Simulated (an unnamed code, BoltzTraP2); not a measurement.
## Strain and the band edges of CrAgS2

Aim: how do the band edges of CrAgS2 move and split under small strains?

Calculated with the unnamed code; DFT PBEsol, scalar-relativistic, plane waves, PAW.

The database entry behind the starting cell differs from later determinations by our own check (c about 0.3 % short), so it need not match the best structure at ambient conditions.

## Step 1: The structure

It takes space group R3m (No. 160, trigonal). The conventional cell has a = 3.497 Å, b = 3.497 Å, c = 20.481 Å, α = 90.00°, β = 90.00°, γ = 120.00°. Nearest to Cr lie 6 S at 2.39 to 2.45 Å. Ag has 4 S at 2.36 to 2.71 Å nearest. S has 1 Ag at 2.36 Å and 3 Cr at 2.39 Å nearest. Nearest to S lie 3 Cr at 2.45 Å and 3 Ag at 2.71 Å. Farther neighbours and most contacts between anions are not listed.

## Step 2: Run at the given cell

The cell keeps its given size, so that the results do not carry the functional's error in volume. The ions relax in it.

input.yaml

```yaml
crystal:
  lattice:
    - [1.7487, 1.009612, 6.827]
    - [-1.7487, 1.009612, 6.827]
    - [0.0, -2.019225, 6.827]
  atoms:
    - { symbol: Cr, position: [1.0, 0.0, 0.0], spin: 2.93 }
    - { symbol: Ag, position: [0.844, 0.844, 0.844] }
    - { symbol: S, position: [0.7287, 0.7287, 0.7287] }
    - { symbol: S, position: [0.2659, 0.2659, 0.2659] }
kpoints:
  mp_grid: { grid: [9, 9, 9] }
hamiltonian:
  xc: pbesol
scf:
  occupations: { method: gaussian, width: 0.02 }
output:
  forces: true
  stress: true
  eigenvalues: true
  populations: true
magnetization:
  spin_polarized: true
relax:
  adjacent_minimum: "off"
  f_tol: 0.001
  max_steps: 60
```

On the command line:

```sh
$ dft run input.yaml --threads 2 --pin off --max-ram 5120MiB --backend cpu --events-out ev --progress --plain --runs-dir out
```

Numbers of over 12 decimals in the logs are rounded to 6 here.

The log of the run:

```text
[...]
- { symbol: Ag, position: [0.845696, 0.845696, 0.845696] }
    - { symbol: S, position: [0.726909, 0.726909, 0.726909] }
    - { symbol: S, position: [0.266826, 0.266826, 0.266826] }
--- Löwdin populations: 4 sites ---
  site symbol       q [e]    m [muB]
     0     Cr     13.3576     3.0144
     1     Ag     18.4839     0.0357
     2      S      6.3830    -0.0861
     3      S      6.5184    -0.0113
  spilling = 0.005714 (of n_electrons = 45.000000)
[key lines of the parts left out:]
SCF converged after 4 iterations
Magnetization: 3.0000 μB (24.0000 up, 21.0000 down)
Free energy (F): -12643.074308 eV
Fermi energy:    10.468128 eV
P = ⅓ Tr σ = -3.3977 GPa (-33.977 kbar)
```

It took 53 s on 2 threads of Intel Xeon 6975P-C (Granite Rapids), shared host; peak memory 0.61 GiB.

Step by step:

```tsv
step	energy less that of the first step (eV)	largest force component (eV/Å)
1	0.0000	0.5743
2	-0.0170	0.1955
3	-0.0201	0.0217
4	-0.0201	0.0070
5	-0.0201	0.0019
6	-0.0201	0.0000
```

Forces are held to the 6 operations that the run works with; a distortion that breaks them can't arise in this run.

The atoms that moved most (Å):

```tsv
atom	dx	dy	dz	length
S3	0.000	0.000	-0.037	0.037
Ag2	0.000	0.000	0.035	0.035
S4	0.000	0.000	0.019	0.019
Cr1	0.000	0.000	-0.017	0.017
```

Final coordinates:

```xyz
4
Lattice="1.7487 1.0096 6.8270 -1.7487 1.0096 6.8270 0.0000 -2.0192 6.8270" Properties=species:S:1:pos:R:3 pbc="T T T"
Cr    1.7487    1.0096    6.8100
Ag    0.0000    0.0000   17.3207
S     0.0000    0.0000   14.8878
S     0.0000    0.0000    5.4649
```

Numbers from this step:

| Quantity | Value |
| --- | --- |
| free energy | -12643.0743 eV |
| magnetization | 3.000 μB |
| absolute magnetization | 3.248 μB |
| site moments | 2.636, 0.01219, -0.05438, -0.01535 μB |
| pressure | -3.398 GPa |
| energy per atom | -3160.7686 eV |
| volume per atom | 18.08 Å³ |
| gap by spin | 0.7986, 0.8304 eV |
| VBM k | 0, 0.1111, -0.1111 |
| CBM k | 0.1111, -0.4444, -0.4444 |
| gap on the ground-state mesh | 0.6427 eV |
| direct gap on the ground-state mesh | 0.8182 eV |

The relaxation ends 5.0 meV an atom lower, with a largest force component of 2.5e-5 eV/Å.

## Step 3: Effective masses

The curvature is taken from levels at small steps around each extremum, in 13 directions and at two step lengths.

input.yaml

```yaml
crystal:
  lattice:
    - [1.7486999286, 1.0096122079, 6.8270000246]
    - [-1.7486999286, 1.0096122079, 6.8270000246]
    - [0.0, -2.0192249157, 6.8269999507]
  atoms:
    - { symbol: Cr, position: [0.9991690172, -0.0008309828, -0.0008309828], spin: 2.9 }
    - { symbol: Ag, position: [0.8456963876, 0.8456963876, 0.8456963876] }
    - { symbol: S, position: [0.7269089691, 0.7269089691, 0.7269089691] }
    - { symbol: S, position: [0.2668256262, 0.2668256262, 0.2668256262] }
kpoints:
  mp_grid: { grid: [9, 9, 9] }
hamiltonian:
  xc: pbesol
scf:
  occupations: { method: gaussian, width: 0.01 }
  n_extra_bands: 10
output:
  eigenvalues: true
  populations: true
  eigenstates:
    kpoints:
      - [0.249284899, -0.341407955, -0.341407955]
      - [0.251511413, -0.343634469, -0.341407955]
      - [0.250570378, -0.340122477, -0.343978912]
      - [0.257977306, -0.332715549, -0.332715549]
      - [0.251768253, -0.342073368, -0.343225897]
      - [0.249950312, -0.343891309, -0.339590014]
      - [0.257005742, -0.336835879, -0.335261496]
      - [0.244712823, -0.349128798, -0.347554415]
      [... 257 more points cut here ...]
magnetization:
  spin_polarized: true
checkpoint:
  read: start.run
  write: ck
  compress: false
  write_wavefunctions: false
  write_every: 100000
```

The log of the run:

```text
[...]
k-point 2 ↑: bands = [... 19 lower, 8.3624, 8.8934, 9.4064, 9.7317, 10.1208, 11.1976, 12.1718, 13.3775, ... 6 higher]
  k-point 84 ↓: bands = [... 19 lower, 8.9000, 9.3118, 11.5102, 11.7684, 12.3204, 12.9839, 13.6923, 14.2828, ... 6 higher]
--- Löwdin populations: 4 sites ---
  site symbol       q [e]    m [muB]
     0     Cr     13.3576     3.0144
     1     Ag     18.4839     0.0357
     2      S      6.3830    -0.0861
     3      S      6.5184    -0.0113
  spilling = 0.005714 (of n_electrons = 45.000000)
[key lines of the parts left out:]
SCF converged after 2 iterations
Magnetization: 3.0000 μB (24.0000 up, 21.0000 down)
Free energy (F): -12643.074329 eV
Fermi energy:    10.468135 eV
```

Elapsed: 27 s, on 2 threads; peak memory 0.78 GiB.

Numbers from this step:

```yaml
gap: 0.5918 eV
least_direct_gap_at_the_extrema: 0.7827 eV
```

Principal masses from central differences at 0.008 and 0.03 1/Å; none where several bands meet, where no mass tensor could be fitted or where the gap at the point is too small for a parabola. Band extrema:

```tsv
band	point	k1	k2	k3	valleys in the zone	degeneracy	E - E_VBM (eV)	direct gap there (eV)	m1 (m_e)	m2 (m_e)	m3 (m_e)	DOS mass of one valley (m_e)	conductivity mass (m_e)	non-parabolicity (1/eV)
conduction	(-0.75,-0.34,-0.34)	0.2493	-0.3414	-0.3414	6	1	0.5918	1.062	0.438	0.453	4.92	0.992	0.639	-
conduction	F	0	-0.5	-0.5	3	1	0.5993	1.2	-	-	-	-	-	-
conduction	(0.2,0.2,0.48)	0.2008	0.2008	0.4804	6	1	0.6488	0.7827	0.268	0.405	0.477	0.373	0.362	-
valence	(0,0.17,-0.17)	0	0.1733	-0.1733	6	1	0	1.021	0.36	1.94	2.1	1.14	0.796	-
valence	(-0.61,-0.5,-0.39)	0.3904	-0.5	-0.3904	6	1	-0.0721	1.415	1.56	3.66	8.77	3.68	2.91	-
```

The refined gap is 0.592 eV, 51 meV under the value on the ground-state mesh, which misses an extremum.

## Step 4: Strained cell: uniform, +0.5 %

Uniform scaling of the cell gives the volume potentials and the stiffness against it.

The cell differs from the one that the last finished run ended in (a 7.119 → 7.155 Å, b 7.119 → 7.155 Å, c 7.119 → 7.155 Å).

input.yaml

```yaml
crystal:
  lattice:
    - [1.7574434283, 1.0146602689, 6.8611350248]
    - [-1.7574434283, 1.0146602689, 6.8611350248]
    - [0.0, -2.0293210403, 6.8611349505]
  atoms:
    - { symbol: Cr, position: [0.9991690172, -0.0008309828, -0.0008309828], spin: 2.9 }
    - { symbol: Ag, position: [0.8456963876, 0.8456963876, 0.8456963876] }
    - { symbol: S, position: [0.7269089691, 0.7269089691, 0.7269089691] }
    - { symbol: S, position: [0.2668256262, 0.2668256262, 0.2668256262] }
kpoints:
  mp_grid: { grid: [9, 9, 9] }
hamiltonian:
  xc: pbesol
scf:
  occupations: { method: gaussian, width: 0.01 }
  n_extra_bands: 7
output:
  forces: true
  stress: true
  eigenvalues: true
  populations: true
  eigenstates:
    kpoints:
      - [-0.249284899, 0.341407955, 0.341407955]
      - [0.341407955, -0.249284899, 0.341407955]
      - [0.341407955, 0.341407955, -0.249284899]
      - [0.0, 0.5, 0.5]
      - [0.5, 0.0, 0.5]
      - [0.5, 0.5, 0.0]
      - [-0.200821709, -0.200821709, -0.480354393]
      - [-0.200821709, -0.480354393, -0.200821709]
      - [-0.480354393, -0.200821709, -0.200821709]
      - [0.0, -0.173294225, 0.173294225]
      - [-0.173294225, 0.0, 0.173294225]
      - [-0.173294225, 0.173294225, 0.0]
  write_potential: true
  volumetric_format: npy
magnetization:
  spin_polarized: true
relax:
  adjacent_minimum: "off"
  f_tol: 0.002
  max_steps: 30
```

The log of the run:

```text
[...]
Crystal: 4 atoms, lattice volume = 73.409 Å³
Basis set: ecut = 420 eV, 1415 PW (Γ), FFT grids on a1−a2, a2, −a2+a3, exchange–correlation on 48×96×48 points (8 copies of the dense FFT grid, shifted against one another)
Bands: 30, of which v1, the nominal top of the filled ones, is band 23 counted from 1 (22 counted from 0)
[...]
- { symbol: Ag, position: [0.845608, 0.845608, 0.845608] }
    - { symbol: S, position: [0.726673, 0.726673, 0.726673] }
    - { symbol: S, position: [0.267136, 0.267136, 0.267136] }
--- Löwdin populations: 4 sites ---
  site symbol       q [e]    m [muB]
     0     Cr     13.3480     3.0292
     1     Ag     18.4871     0.0345
     2      S      6.3892    -0.0923
     3      S      6.5218    -0.0185
  spilling = 0.005641 (of n_electrons = 45.000000)
[key lines of the parts left out:]
SCF converged after 3 iterations
Magnetization: 3.0000 μB (24.0000 up, 21.0000 down)
Free energy (F): -12643.047370 eV
Fermi energy:    10.239874 eV
P = ⅓ Tr σ = -4.5020 GPa (-45.020 kbar)
```

Run time: 46 s. Hardware: 2 threads; peak memory 0.62 GiB; 88 s of CPU time.

Step by step:

```tsv
step	energy less that of the first step (eV)	largest force component (eV/Å)
1	0.0000	0.0653
2	-0.0003	0.0146
3	-0.0003	0.0021
4	-0.0003	0.0006
```

The run keeps the 6 symmetry operations that it works with, so distortions that break them were not tested.

The relaxed structure:

```
Cr Ag S
1.0
     1.75744    1.01466    6.86114
    -1.75744    1.01466    6.86114
     0.00000   -2.02932    6.86113
Cr Ag S
1 1 2
Direct
  0.99918 0.99918 0.99918
  0.84561 0.84561 0.84561
  0.72667 0.72667 0.72667
  0.26714 0.26714 0.26714
```

From the run's Fermi level; bands 1 to 45 are filled; both spin channels merged, filled and empty levels each in order. Levels at the listed points:

```tsv
k1	k2	k3	band 43 (eV)	band 44 (eV)	band 45 (eV)	band 46 (eV)	band 47 (eV)	band 48 (eV)
-0.2493	0.3414	0.3414	-1.521	-0.9603	-0.7832	0.3375	0.9907	1.85
0.3414	-0.2493	0.3414	-1.521	-0.9603	-0.7832	0.3375	0.9907	1.85
0.3414	0.3414	-0.2493	-1.521	-0.9603	-0.7832	0.3375	0.9907	1.85
0	0.5	0.5	-1.427	-1.072	-0.9124	0.3457	1.808	1.908
0.5	0	0.5	-1.427	-1.072	-0.9124	0.3457	1.808	1.908
0.5	0.5	0	-1.427	-1.072	-0.9124	0.3457	1.808	1.908
-0.2008	-0.2008	-0.4804	-1.407	-0.5608	-0.4459	0.3225	0.5365	1.541
-0.2008	-0.4804	-0.2008	-1.407	-0.5608	-0.4459	0.3225	0.5365	1.541
-0.4804	-0.2008	-0.2008	-1.407	-0.5608	-0.4459	0.3225	0.5365	1.541
0	-0.1733	0.1733	-1.108	-0.8669	-0.3134	0.7124	1.127	1.453
-0.1733	0	0.1733	-1.108	-0.8669	-0.3134	0.7124	1.127	1.453
-0.1733	0.1733	0	-1.108	-0.8669	-0.3134	0.7124	1.127	1.453
```

The pressure is -4.50 GPa.

First to last step the energy falls by 0.000 eV; the largest move, 0.006 Å, is that of S4.

## Step 5: Strained cell: uniform, -0.5 %

The opposite sign, so that central differences cancel the even orders.

The cell differs from the one that the last finished run ended in (a 7.155 → 7.084 Å, b 7.155 → 7.084 Å, c 7.155 → 7.084 Å).

input.yaml: that of step 4 with these lines changed.

```diff
@@ -2,5 +2,5 @@
   lattice:
-    - [1.7574434283, 1.0146602689, 6.8611350248]
-    - [-1.7574434283, 1.0146602689, 6.8611350248]
-    - [0.0, -2.0293210403, 6.8611349505]
+    - [1.739956429, 1.0045641468, 6.7928650245]
+    - [-1.739956429, 1.0045641468, 6.7928650245]
+    - [0.0, -2.0091287912, 6.792864951]
   atoms:
```

The log of the run:

```text
[...]
Crystal: 4 atoms, lattice volume = 71.239 Å³
Basis set: ecut = 420 eV, 1397 PW (Γ), FFT grids on a1−a2, a2, −a2+a3, exchange–correlation on 48×96×48 points (8 copies of the dense FFT grid, shifted against one another)
Bands: 30, of which v1, the nominal top of the filled ones, is band 23 counted from 1 (22 counted from 0)
[...]
- { symbol: Ag, position: [0.845776, 0.845776, 0.845776] }
    - { symbol: S, position: [0.727138, 0.727138, 0.727138] }
    - { symbol: S, position: [0.266532, 0.266532, 0.266532] }
--- Löwdin populations: 4 sites ---
  site symbol       q [e]    m [muB]
     0     Cr     13.3675     2.9993
     1     Ag     18.4806     0.0370
     2      S      6.3767    -0.0797
     3      S      6.5147    -0.0041
  spilling = 0.005789 (of n_electrons = 45.000000)
[key lines of the parts left out:]
SCF converged after 4 iterations
Magnetization: 3.0000 μB (24.0000 up, 21.0000 down)
Free energy (F): -12643.093225 eV
Fermi energy:    10.701201 eV
P = ⅓ Tr σ = -2.1963 GPa (-21.963 kbar)
```

It took 49 s on 2 threads; peak memory 0.66 GiB.

Step by step:

```tsv
step	energy less that of the first step (eV)	largest force component (eV/Å)
1	0.0000	0.0679
2	-0.0003	0.0157
3	-0.0003	0.0021
4	-0.0003	0.0000
```

Forces are held to the 6 operations that the run works with; a distortion that breaks them can't arise in this run.

Final coordinates:

```xyz
4
Lattice="1.7400 1.0046 6.7929 -1.7400 1.0046 6.7929 0.0000 -2.0091 6.7929" Properties=species:S:1:pos:R:3 pbc="T T T"
Cr    1.7400    1.0046    6.7756
Ag    0.0000    0.0000   17.2357
S     0.0000    0.0000   14.8181
S     0.0000    0.0000    5.4315
```

From the run's Fermi level; bands 1 to 45 are filled; both spin channels merged, filled and empty levels each in order. Levels at the listed points:

```tsv
k1	k2	k3	band 43 (eV)	band 44 (eV)	band 45 (eV)	band 46 (eV)	band 47 (eV)	band 48 (eV)
-0.2493	0.3414	0.3414	-1.528	-0.9155	-0.7265	0.2756	1.092	1.893
0.3414	-0.2493	0.3414	-1.528	-0.9155	-0.7265	0.2756	1.092	1.893
0.3414	0.3414	-0.2493	-1.528	-0.9155	-0.7265	0.2756	1.092	1.893
0	0.5	0.5	-1.431	-1.028	-0.8573	0.2827	1.927	1.931
0.5	0	0.5	-1.431	-1.028	-0.8573	0.2827	1.927	1.931
0.5	0.5	0	-1.431	-1.028	-0.8573	0.2827	1.927	1.931
-0.2008	-0.2008	-0.4804	-1.392	-0.5048	-0.3905	0.4067	0.4927	1.603
-0.2008	-0.4804	-0.2008	-1.392	-0.5048	-0.3905	0.4067	0.4927	1.603
-0.4804	-0.2008	-0.2008	-1.392	-0.5048	-0.3905	0.4067	0.4927	1.603
0	-0.1733	0.1733	-1.089	-0.8171	-0.2552	0.7602	1.099	1.558
-0.1733	0	0.1733	-1.089	-0.8171	-0.2552	0.7602	1.099	1.558
-0.1733	0.1733	0	-1.089	-0.8171	-0.2552	0.7602	1.099	1.558
```

The pressure is -2.20 GPa.

## Step 6: Strained cell: along x, +0.5 %

A stretch along x gives the potentials and stresses for that axis.

input.yaml: that of step 5 with these lines changed.

```diff
@@ -2,5 +2,5 @@
   lattice:
-    - [1.739956429, 1.0045641468, 6.7928650245]
-    - [-1.739956429, 1.0045641468, 6.7928650245]
-    - [0.0, -2.0091287912, 6.792864951]
+    - [1.7574434283, 1.0096122079, 6.8270000246]
+    - [-1.7574434283, 1.0096122079, 6.8270000246]
+    - [0.0, -2.0192249157, 6.8269999507]
   atoms:
```

The log of the run:

```text
[...]
Crystal: 4 atoms, lattice volume = 72.680 Å³
Basis set: ecut = 420 eV, 1415 PW (Γ), FFT grids on a1−a2, a2, −a2+a3, exchange–correlation on 48×96×48 points (8 copies of the dense FFT grid, shifted against one another)
Bands: 30, of which v1, the nominal top of the filled ones, is band 23 counted from 1 (22 counted from 0)
[...]
- { symbol: Ag, position: [0.846689, 0.846689, 0.843876] }
    - { symbol: S, position: [0.726029, 0.726029, 0.728359] }
    - { symbol: S, position: [0.267036, 0.267036, 0.266587] }
--- Löwdin populations: 4 sites ---
  site symbol       q [e]    m [muB]
     0     Cr     13.3542     3.0206
     1     Ag     18.4842     0.0349
     2      S      6.3855    -0.0886
     3      S      6.5198    -0.0141
  spilling = 0.005696 (of n_electrons = 45.000000)
[key lines of the parts left out:]
SCF converged after 5 iterations
Magnetization: 3.0000 μB (24.0000 up, 21.0000 down)
Free energy (F): -12643.067741 eV
Fermi energy:    10.395647 eV
P = ⅓ Tr σ = -3.7442 GPa (-37.442 kbar)
```

Elapsed: 2.1 min, on 2 threads; peak memory 0.95 GiB; 4 min of CPU time.

Relaxation path:

```tsv
step	energy less that of the first step (eV)	largest force component (eV/Å)
1	0.0000	0.0302
2	-0.0001	0.0102
3	-0.0001	0.0013
4	-0.0001	0.0011
5	-0.0001	0.0006
```

Forces are held to the 2 operations that the run works with; a distortion that breaks them can't arise in this run.

Final coordinates:

```xyz
4
Lattice="1.7574 1.0096 6.8270 -1.7574 1.0096 6.8270 0.0000 -2.0192 6.8270" Properties=species:S:1:pos:R:3 pbc="T T T"
Cr    1.7574    1.0077    6.8097
Ag    0.0000    0.0057   17.3218
S     0.0000   -0.0047   14.8857
S     0.0000    0.0009    5.4661
```

From the run's Fermi level; bands 1 to 45 are filled; both spin channels merged, filled and empty levels each in order. Levels at the listed points:

```tsv
k1	k2	k3	band 43 (eV)	band 44 (eV)	band 45 (eV)	band 46 (eV)	band 47 (eV)	band 48 (eV)
-0.2493	0.3414	0.3414	-1.528	-0.9548	-0.7762	0.3146	1.015	1.858
0.3414	-0.2493	0.3414	-1.528	-0.9548	-0.7762	0.3146	1.015	1.858
0.3414	0.3414	-0.2493	-1.517	-0.9553	-0.766	0.3253	1.03	1.863
0	0.5	0.5	-1.431	-1.069	-0.9079	0.3216	1.834	1.902
0.5	0	0.5	-1.431	-1.069	-0.9079	0.3216	1.834	1.902
0.5	0.5	0	-1.423	-1.064	-0.8979	0.3328	1.85	1.908
-0.2008	-0.2008	-0.4804	-1.395	-0.5588	-0.4232	0.3523	0.5303	1.561
-0.2008	-0.4804	-0.2008	-1.405	-0.5478	-0.4344	0.3454	0.5193	1.561
-0.4804	-0.2008	-0.2008	-1.405	-0.5478	-0.4344	0.3454	0.5193	1.561
0	-0.1733	0.1733	-1.097	-0.8531	-0.3017	0.7218	1.121	1.486
-0.1733	0	0.1733	-1.097	-0.8531	-0.3017	0.7218	1.121	1.486
-0.1733	0.1733	0	-1.101	-0.8665	-0.2951	0.7265	1.119	1.468
```

## Step 7: Strained cell: along x, -0.5 %

The opposite sign, so that central differences cancel the even orders.

input.yaml: that of step 6 with these lines changed.

```diff
@@ -2,4 +2,4 @@
   lattice:
-    - [1.7574434283, 1.0096122079, 6.8270000246]
-    - [-1.7574434283, 1.0096122079, 6.8270000246]
+    - [1.739956429, 1.0096122079, 6.8270000246]
+    - [-1.739956429, 1.0096122079, 6.8270000246]
     - [0.0, -2.0192249157, 6.8269999507]
```

The log of the run:

```text
[...]
Crystal: 4 atoms, lattice volume = 71.957 Å³
Basis set: ecut = 420 eV, 1411 PW (Γ), FFT grids on a1−a2, a2, −a2+a3, exchange–correlation on 48×96×48 points (8 copies of the dense FFT grid, shifted against one another)
Bands: 30, of which v1, the nominal top of the filled ones, is band 23 counted from 1 (22 counted from 0)
[...]
- { symbol: Ag, position: [0.844835, 0.844835, 0.847247] }
    - { symbol: S, position: [0.727757, 0.727757, 0.725525] }
    - { symbol: S, position: [0.266561, 0.266561, 0.267180] }
--- Löwdin populations: 4 sites ---
  site symbol       q [e]    m [muB]
     0     Cr     13.3610     3.0083
     1     Ag     18.4836     0.0365
     2      S      6.3805    -0.0836
     3      S      6.5169    -0.0086
  spilling = 0.005732 (of n_electrons = 45.000000)
[key lines of the parts left out:]
SCF converged after 4 iterations
Magnetization: 3.0000 μB (24.0000 up, 21.0000 down)
Free energy (F): -12643.079611 eV
Fermi energy:    10.543452 eV
P = ⅓ Tr σ = -3.0409 GPa (-30.409 kbar)
```

Run time: 2.5 min. Hardware: 2 threads; peak memory 1 GiB.

The steps of the relaxation:

```tsv
step	energy less that of the first step (eV)	largest force component (eV/Å)
1	0.0000	0.0313
2	-0.0001	0.0107
3	-0.0001	0.0011
4	-0.0001	0.0011
5	-0.0001	0.0010
6	-0.0001	0.0006
```

The run keeps the 2 symmetry operations that it works with, so distortions that break them were not tested.

Final coordinates:

```
Cr Ag S
1.0
     1.73996    1.00961    6.82700
    -1.73996    1.00961    6.82700
     0.00000   -2.01922    6.82700
Cr Ag S
1 1 2
Direct
  0.99945 0.99945 0.99865
  0.84483 0.84483 0.84725
  0.72776 0.72776 0.72552
  0.26656 0.26656 0.26718
```

From the run's Fermi level; bands 1 to 45 are filled; both spin channels merged, filled and empty levels each in order. Levels at the listed points:

```tsv
k1	k2	k3	band 43 (eV)	band 44 (eV)	band 45 (eV)	band 46 (eV)	band 47 (eV)	band 48 (eV)
-0.2493	0.3414	0.3414	-1.523	-0.9244	-0.7352	0.2976	1.064	1.881
0.3414	-0.2493	0.3414	-1.523	-0.9244	-0.7352	0.2976	1.064	1.881
0.3414	0.3414	-0.2493	-1.535	-0.9228	-0.7465	0.2861	1.049	1.878
0	0.5	0.5	-1.429	-1.036	-0.8626	0.3056	1.899	1.928
0.5	0	0.5	-1.429	-1.036	-0.8626	0.3056	1.899	1.928
0.5	0.5	0	-1.438	-1.038	-0.8744	0.2935	1.885	1.925
-0.2008	-0.2008	-0.4804	-1.407	-0.509	-0.416	0.3738	0.4975	1.579
-0.2008	-0.4804	-0.2008	-1.393	-0.5208	-0.4048	0.3804	0.5092	1.579
-0.4804	-0.2008	-0.2008	-1.393	-0.5208	-0.4048	0.3804	0.5092	1.579
0	-0.1733	0.1733	-1.103	-0.8339	-0.2697	0.7483	1.103	1.521
-0.1733	0	0.1733	-1.103	-0.8339	-0.2697	0.7483	1.103	1.521
-0.1733	0.1733	0	-1.099	-0.8202	-0.2764	0.744	1.105	1.539
```

From the first step to the last the energy fell by 0.000 eV, and the largest move was 0.005 Å (Ag2 and 1 other atom alike).

(Continued in part 2 of 2.)

[Launcher and loader lines and one remark on files are left out of these logs.]

[Logs are printed without paths, hosts, clocks, repeated set-up lines and the standing remarks that a program may print on its own settings, such as how far it seeks lower states.]

[Hosts, paths, dates, database ids (printed as entryN), source tags and the programs' standing remarks are cut or masked in the printed files.]
